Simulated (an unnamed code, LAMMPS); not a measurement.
# Settings and their price: amorphous polyisobutylene (as short chains C18H38) at 500 K (224 atoms)

Density of this cell: 0.778 g/cm³. The cell holds 224 atoms: 72 C and 152 H. Cell: a = 12.952 Å, b = 12.952 Å, c = 12.952 Å, α = 90.0°, β = 90.0°, γ = 90.0°. 4 polyisobutylene chains of 4 units with methyl end groups placed at random, at 0.778 g/cm³; overlaps pushed apart, then 20 ps at 800 K with MMFF94 bonds, angles, torsions, charges and radii (Halgren, J. Comput. Chem. 17, 490 (1996)) in harmonic and 12-6 forms. Snapshot after 30 ps at 500 K and fixed volume.

Geometry: as in the input.

Reference run: Kohn-Sham DFT, PBE+D3(BJ), PAW (set soft_2), plane waves (unnamed code), cutoff 420 eV, Γ point, gaussian smearing of 0.025 eV.

```
r.m.s. force component                           : 1 eV/Å
pressure                                         : 1.62 GPa
gap (highest filled to lowest empty level) : 4.961 eV
SCF cycles                                       : 9
time                                             : 46 s on 4 threads of Arm Neoverse V2, shared host
```

**Question.** The same geometry is run again with each of these changes. How far do the results move, and how long does each run take?
- functional BLYP+D3(BJ)
- dispersion D4
- spin polarised
- cutoff 250 eV

Differences are against the plane-wave reference (Kohn-Sham DFT, PBE+D3(BJ), PAW (set soft_2), plane waves), whose r.m.s. force component is 1.00 eV/Å. Energies are set beside the reference only for runs with its functional, potentials and electron count. The program adds a Pulay correction for the finite basis to its stress, so pressure follows the cutoff otherwise than in a code without one. Times are for 4 threads of Arm Neoverse V2, shared host. The reference's time includes ELF and grids, which some other runs skip.

```
                   run  Δ force, r.m.s. (meV/Å)  share of r.m.s. force (%)  Δ energy (meV/atom)  Δ pressure (GPa)  Δ gap (eV)  cycles  time  host memory (GiB)
             reference                        -                          -                    -                 -           -       9  46 s                2.8
functional BLYP+D3(BJ)                      121                       12.1                    -            0.0624      0.0932       9  39 s                2.8
         dispersion D4                     4.06                      0.405                    -             0.100           0       9  47 s                2.8
      spin polarised §                    0.006                     6.0e-4                    0                 0           0      11  45 s                3.2
         cutoff 250 eV                      141                       14.1                  207              1.91     -0.0373       9  23 s                1.6
```

§ No starting moments were typed, so this run doesn't test for magnetism.

Among the changes of functional, dispersion, potentials or spin set against this reference that can be judged, functional BLYP+D3(BJ) moves the forces most, by 121 meV/Å r.m.s. (12 %). Left aside here: spin polarised (0.006 meV/Å). The setting cutoff 250 eV changes forces by 141 meV/Å r.m.s. 

[Logs are printed without paths, hosts, clocks, repeated set-up lines and the standing remarks that a program may print on its own settings, such as how far it seeks lower states.]

[Hosts, paths, dates, database ids (printed as entryN), source tags and the programs' standing remarks are cut or masked in the printed files.]

[The MMFF94 radii named for the starting cell were scaled by 0.96; in molecules described by MMFF94, hydrogen bound to N, O or S took a small fixed 12-6 site in their place.]
